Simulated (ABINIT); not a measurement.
## Ce (Fm-3m): from the cell to the phonon bands

How does Ce (Fm-3m) vibrate, and is this structure a minimum?

Calculated with ABINIT 10.8.3; DFT PBE, scalar-relativistic, plane waves, PseudoDojo norm-conserving, 4f in core pseudopotentials.

**1. The structure**

The structure is cubic, space group Fm-3m (No. 225). The conventional cell has a = 5.161 Å, b = 5.161 Å, c = 5.161 Å, α = 90.00°, β = 90.00°, γ = 90.00°. Nearest to Ce lie 12 Ce at 3.65 Å.

**2. A first look**

A first run with smearing and empty bands tells whether the crystal has a gap, which decides between fixed occupations and smearing later on.

Contents of probe.abi:

```
# ground state
tolvrs 1.0d-08
prtden 1
prtwf 1

# basis, mesh and filling
ecut 20.0
ngkpt 6 6 6
nshiftk 1
shiftk 0.0 0.0 0.0
istwfk *1
occopt 7
tsmear 0.005
nband 11
nstep 100
diemac 9.0
prtebands 0
prtgsr 0
useylm 1

# cell and atoms
acell 6.896592378 6.896592378 6.896592378
rprim 
    -0.7071067812 0.0 0.7071067812
    0.0 0.7071067812 0.7071067812
    -0.7071067812 0.7071067812 0.0
ntypat 1
znucl 58
natom 1
typat 1
xred 
    0.0 0.0 0.0
pp_dirpath "./pseudo"
pseudos "Ce.upf"
```

Run with:

```bash
OMP_NUM_THREADS=1 mpirun -n 4 abinit probe.abi > probe.log
```

Numbers of over 12 decimals in the logs are rounded to 6 here.

probe.abo, the main output file:

```text
[banners, grids, parts of the stress and lines that vanish by symmetry left out]
- input  file    -> probe.abi
- output file    -> probe.abo
- root for input  files -> probei
[...]
Symmetries : space group Fm -3 m (#225); Bravais cF (face-center cubic)
[...]
mpw =        1002          nfft =       27000          nkpt =          16
[...]
== DATASET  1 ==================================================================
[...]
cutoff_energies: {ecut:  20.0, pawecutdg:  -1.0, }
[...]
ETOT  1  -35.724666534064    -3.572E+01 2.976E-02 2.575E+00
 ETOT  2  -35.732315049827    -7.649E-03 3.466E-03 9.070E-02
 ETOT  3  -35.732335672716    -2.062E-05 3.023E-04 9.157E-04
 ETOT  4  -35.732335820437    -1.477E-07 9.878E-05 1.367E-05
 ETOT  5  -35.732335823929    -3.492E-09 1.105E-04 2.072E-07
 ETOT  6  -35.732335823969    -4.023E-11 5.496E-05 4.006E-10
 At SCF step    6       vres2   =  4.01E-10 < tolvrs=  1.00E-08 =>converged.
[...]
sigma(1 1)= -1.09526626E-04  sigma(3 2)=  0.00000000E+00
  sigma(2 2)= -1.09526626E-04  sigma(3 1)=  0.00000000E+00
  sigma(3 3)= -1.09526626E-04  sigma(2 1)=  0.00000000E+00
[...]
convergence: {deltae: -4.023E-11, res2:  4.006E-10, residm:  5.496E-05, diffor: null, }
etotal    :  -3.57323358E+01
[...]
sigma(1 1)= -1.09526626E-04  sigma(3 2)=  0.00000000E+00
  sigma(2 2)= -1.09526626E-04  sigma(3 1)=  0.00000000E+00
  sigma(3 3)= -1.09526626E-04  sigma(2 1)=  0.00000000E+00
[...]
- sigma(1 1)= -3.22238459E+00  sigma(3 2)=  0.00000000E+00
- sigma(2 2)= -3.22238459E+00  sigma(3 1)=  0.00000000E+00
- sigma(3 3)= -3.22238459E+00  sigma(2 1)=  0.00000000E+00
[...]
fcart     -0.0000000000E+00 -0.0000000000E+00 -0.0000000000E+00
           strten     -1.0952662597E-04 -1.0952662597E-04 -1.0952662597E-04
================================================================================

[key lines of the parts left out:]
pressure_GPa:   3.2224E+00
```

Elapsed: 2.5 s, on 4 MPI ranks of Arm Neoverse V2, shared host; 9.5 s of CPU time.

Read from the output:

```
volume per atom   : 34.37 Å³
pressure          : 3.222 GPa
gap on the k-mesh : 0 eV
```

No gap opens on this mesh, so smearing is kept; the printed pressure holds the stress of the finite basis too.

**3. Relaxing the cell and atoms**

The harmonic expansion needs vanishing forces, and a free crystal bears no stress, so cell and atoms are brought to rest. Stress is more sensitive to the basis than forces are: the last 3 Ha under the cutoff are smoothed with ecutsm, and the cutoff is raised above that of the later runs.

Contents of relax.abi:

```
# relaxation
ionmov 2
optcell 2
dilatmx 1.08
ntime 40
tolmxf 1.0d-05
tolvrs 1.0d-14
prtwf 0
prtden 0
chksymtnons 0

# basis, mesh and filling
ecut 26.0
ecutsm 3.0
ngkpt 10 10 10
nshiftk 1
shiftk 0.0 0.0 0.0
istwfk *1
occopt 3
tsmear 0.01
nband 11
nstep 100
diemac 1000000.0
prtebands 0
prtgsr 0
useylm 1

# cell and atoms
acell 6.896592378 6.896592378 6.896592378
rprim 
    -0.7071067812 0.0 0.7071067812
    0.0 0.7071067812 0.7071067812
    -0.7071067812 0.7071067812 0.0
ntypat 1
znucl 58
natom 1
typat 1
xred 
    0.0 0.0 0.0
pp_dirpath "./pseudo"
pseudos "Ce.upf"
```

Run with:

```bash
OMP_NUM_THREADS=1 mpirun -n 4 abinit relax.abi > relax.log
```

relax.abo, the main output file:

```text
[banners, grids, parts of the stress and lines that vanish by symmetry left out]
- input  file    -> relax.abi
- output file    -> relax.abo
- root for input  files -> relaxi
[...]
Symmetries : space group Fm -3 m (#225); Bravais cF (face-center cubic)
[...]
mpw =        1868          nfft =       46656          nkpt =          47
[...]
== DATASET  1 ==================================================================
[...]
cutoff_energies: {ecut:  26.0, pawecutdg:  -1.0, }
[...]
ETOT  1  -35.728863736030    -3.573E+01 4.966E-02 4.688E+00
 ETOT  2  -35.738125029633    -9.261E-03 1.186E-02 1.137E-01
 ETOT  3  -35.738140785760    -1.576E-05 1.508E-03 1.498E-03
 ETOT  4  -35.738140945507    -1.597E-07 7.724E-04 2.622E-05
 ETOT  5  -35.738140949367    -3.860E-09 2.624E-04 2.781E-07
[...]
At SCF step    9       vres2   =  5.13E-16 < tolvrs=  1.00E-14 =>converged.
[...]
sigma(1 1)= -1.33392471E-04  sigma(3 2)=  0.00000000E+00
  sigma(2 2)= -1.33392471E-04  sigma(3 1)=  0.00000000E+00
  sigma(3 3)= -1.33392471E-04  sigma(2 1)=  0.00000000E+00
[...]
convergence: {deltae: -1.180E-12, res2:  5.132E-16, residm:  1.015E-04, diffor: null, }
etotal    :  -3.57381409E+01
[...]
ETOT  1  -35.738406099311    -3.574E+01 5.180E-05 6.970E-01
[...]
At SCF step    8       vres2   =  4.58E-15 < tolvrs=  1.00E-14 =>converged.
[...]
sigma(1 1)= -1.17195635E-04  sigma(3 2)=  0.00000000E+00
  sigma(2 2)= -1.17195635E-04  sigma(3 1)=  0.00000000E+00
  sigma(3 3)= -1.17195635E-04  sigma(2 1)=  0.00000000E+00
[...]
convergence: {deltae: -8.527E-14, res2:  4.584E-15, residm:  2.886E-06, diffor: null, }
etotal    :  -3.57384911E+01
[...]
ETOT  1  -35.733436922609    -3.573E+01 1.679E-05 5.159E+01
[...]
At SCF step    9       vres2   =  7.44E-15 < tolvrs=  1.00E-14 =>converged.
[...]
sigma(1 1)= -9.30412783E-06  sigma(3 2)=  0.00000000E+00
  sigma(2 2)= -9.30412783E-06  sigma(3 1)=  0.00000000E+00
  sigma(3 3)= -9.30412783E-06  sigma(2 1)=  0.00000000E+00
[...]
convergence: {deltae: -1.421E-14, res2:  7.438E-15, residm:  3.716E-06, diffor: null, }
etotal    :  -3.57398773E+01
[...]
ETOT  1  -35.739827752774    -3.574E+01 8.577E-06 4.785E-01
[...]
At SCF step    8       vres2   =  7.82E-15 < tolvrs=  1.00E-14 =>converged.
[...]
sigma(1 1)= -7.89781102E-07  sigma(3 2)=  0.00000000E+00
  sigma(2 2)= -7.89781102E-07  sigma(3 1)=  0.00000000E+00
  sigma(3 3)= -7.89781102E-07  sigma(2 1)=  0.00000000E+00
[...]
convergence: {deltae:  3.055E-13, res2:  7.819E-15, residm:  6.268E-05, diffor: null, }
etotal    :  -3.57398889E+01
[...]
ETOT  1  -35.739888407956    -3.574E+01 8.270E-05 4.202E-03
[...]
ETOT  7  -35.739888945739    -6.182E-13 9.022E-05 1.250E-14
 ETOT  8  -35.739888945740    -7.176E-13 8.986E-05 6.838E-17
 At SCF step    8       vres2   =  6.84E-17 < tolvrs=  1.00E-14 =>converged.
[...]
sigma(1 1)= -6.51328118E-09  sigma(3 2)=  0.00000000E+00
  sigma(2 2)= -6.51328118E-09  sigma(3 1)=  0.00000000E+00
  sigma(3 3)= -6.51328118E-09  sigma(2 1)=  0.00000000E+00
[...]
convergence: {deltae: -7.176E-13, res2:  6.838E-17, residm:  8.986E-05, diffor: null, }
etotal    :  -3.57398889E+01
[...]
At Broyd/MD step   5, gradients are converged :
[...]
sigma(1 1)= -6.51328118E-09  sigma(3 2)=  0.00000000E+00
  sigma(2 2)= -6.51328118E-09  sigma(3 1)=  0.00000000E+00
  sigma(3 3)= -6.51328118E-09  sigma(2 1)=  0.00000000E+00
[...]
- sigma(1 1)= -1.91627348E-04  sigma(3 2)=  0.00000000E+00
- sigma(2 2)= -1.91627348E-04  sigma(3 1)=  0.00000000E+00
- sigma(3 3)= -1.91627348E-04  sigma(2 1)=  0.00000000E+00
[...]
fcart     -0.0000000000E+00 -0.0000000000E+00 -0.0000000000E+00
           strten     -6.5132811800E-09 -6.5132811818E-09 -6.5132811826E-09
================================================================================

[key lines of the parts left out:]
pressure_GPa:   1.9163E-04
Total energy (etotal) [Ha]= -3.57398889457397E+01
```

Run time: 30 s. Hardware: 4 MPI ranks; 2 min of CPU time.

Relaxation path:

| step | energy less that of the first step (eV) | largest force (eV/Å) | volume (Å³) |
| --- | --- | --- | --- |
| 1 | 0.0000 | 0.0000 | 34.37 |
| 2 | -0.0095 | 0.0000 | 34.79 |
| 3 | -0.0472 | 0.0000 | 38.23 |
| 4 | -0.0476 | 0.0000 | 38.57 |
| 5 | -0.0476 | 0.0000 | 38.60 |

| conventional cell, symmetrised | before | after | change |
| --- | --- | --- | --- |
| a (Å) | 5.161 | 5.365 | +3.9 % |
| b (Å) | 5.161 | 5.365 | +3.9 % |
| c (Å) | 5.161 | 5.365 | +3.9 % |
| volume (Å³/atom) | 34.37 | 38.60 | +12.3 % |

The relaxed structure:

```xyz
1
Lattice="-2.6824 0.0000 2.6824 0.0000 2.6824 2.6824 -2.6824 2.6824 0.0000" Properties=species:S:1:pos:R:3 pbc="T T T"
Ce    0.0000    0.0000    0.0000
```

Read from the output:

| Quantity | Value |
| --- | --- |
| volume per atom | 38.60 Å³ |
| pressure | 1.92e-4 GPa |

The volume changes by +12.3 % in this run and stands +12.3 % from the first cell.

**4. Ground state**

First-order wavefunctions inherit every error of the ground state, hence the very tight tolvrs. Smearing stays on, as the first look found no gap above 0.3 eV.

Contents of gs.abi:

```
# ground state
tolvrs 1.0d-16
prtden 1
prtwf 1

# basis, mesh and filling
ecut 20.0
ngkpt 12 12 12
nshiftk 1
shiftk 0.0 0.0 0.0
istwfk *1
occopt 3
tsmear 0.01
nband 11
nstep 100
diemac 1000000.0
prtebands 0
prtgsr 0
useylm 1

# cell and atoms
acell 7.16875194 7.16875194 7.16875194
rprim 
    -0.7071067812 0.0 0.7071067812
    0.0 0.7071067812 0.7071067812
    -0.7071067812 0.7071067812 0.0
ntypat 1
znucl 58
natom 1
typat 1
xred 
    0.0 0.0 0.0
pp_dirpath "./pseudo"
pseudos "Ce.upf"
```

Run with:

```bash
OMP_NUM_THREADS=1 mpirun -n 4 abinit gs.abi > gs.log
```

gs.abo, the main output file:

```text
[banners, grids, parts of the stress and lines that vanish by symmetry left out]
- input  file    -> gs.abi
- output file    -> gs.abo
- root for input  files -> gsi
[...]
Symmetries : space group Fm -3 m (#225); Bravais cF (face-center cubic)
[...]
mpw =        1139          nfft =       27000          nkpt =          72
[...]
== DATASET  1 ==================================================================
[...]
cutoff_energies: {ecut:  20.0, pawecutdg:  -1.0, }
[...]
ETOT  1  -35.731089017389    -3.573E+01 3.509E-02 1.860E+00
 ETOT  2  -35.739758654977    -8.670E-03 5.778E-03 5.870E-02
 ETOT  3  -35.739772674892    -1.402E-05 1.013E-03 1.351E-03
 ETOT  4  -35.739772895340    -2.204E-07 1.036E-03 1.592E-05
 ETOT  5  -35.739772899684    -4.343E-09 9.298E-05 4.089E-07
[...]
ETOT  9  -35.739772899767     3.268E-13 1.448E-05 1.867E-15
 ETOT 10  -35.739772899766     1.492E-13 1.354E-05 2.196E-18
 At SCF step   10       vres2   =  2.20E-18 < tolvrs=  1.00E-16 =>converged.
[...]
sigma(1 1)=  6.55505385E-06  sigma(3 2)=  0.00000000E+00
  sigma(2 2)=  6.55505385E-06  sigma(3 1)=  0.00000000E+00
  sigma(3 3)=  6.55505385E-06  sigma(2 1)=  0.00000000E+00
[...]
convergence: {deltae:  1.492E-13, res2:  2.196E-18, residm:  1.354E-05, diffor: null, }
etotal    :  -3.57397729E+01
[...]
sigma(1 1)=  6.55505385E-06  sigma(3 2)=  0.00000000E+00
  sigma(2 2)=  6.55505385E-06  sigma(3 1)=  0.00000000E+00
  sigma(3 3)=  6.55505385E-06  sigma(2 1)=  0.00000000E+00
[...]
- sigma(1 1)=  1.92856342E-01  sigma(3 2)=  0.00000000E+00
- sigma(2 2)=  1.92856342E-01  sigma(3 1)=  0.00000000E+00
- sigma(3 3)=  1.92856342E-01  sigma(2 1)=  0.00000000E+00
[...]
fcart     -0.0000000000E+00 -0.0000000000E+00 -0.0000000000E+00
           strten      6.5550538457E-06  6.5550538457E-06  6.5550538457E-06
================================================================================

[key lines of the parts left out:]
pressure_GPa:  -1.9286E-01
```

It took 7.9 s on 4 MPI ranks; 31 s of CPU time.

Read from the output:

| Quantity | Value |
| --- | --- |
| pressure | -0.1929 GPa |

The cell stands at -0.19 GPa: the relaxation ran with a smoothed and higher cutoff and on another k mesh.

[end of part 1 of 4]

[Host names and launcher messages were left out of these logs when they were recorded.]

[Logs are printed without paths, hosts, clocks, repeated set-up lines and the standing remarks that a program may print on its own settings, such as how far it seeks lower states.]

[Hosts, paths, dates, database ids (printed as entryN), source tags and the programs' standing remarks are cut or masked in the printed files.]
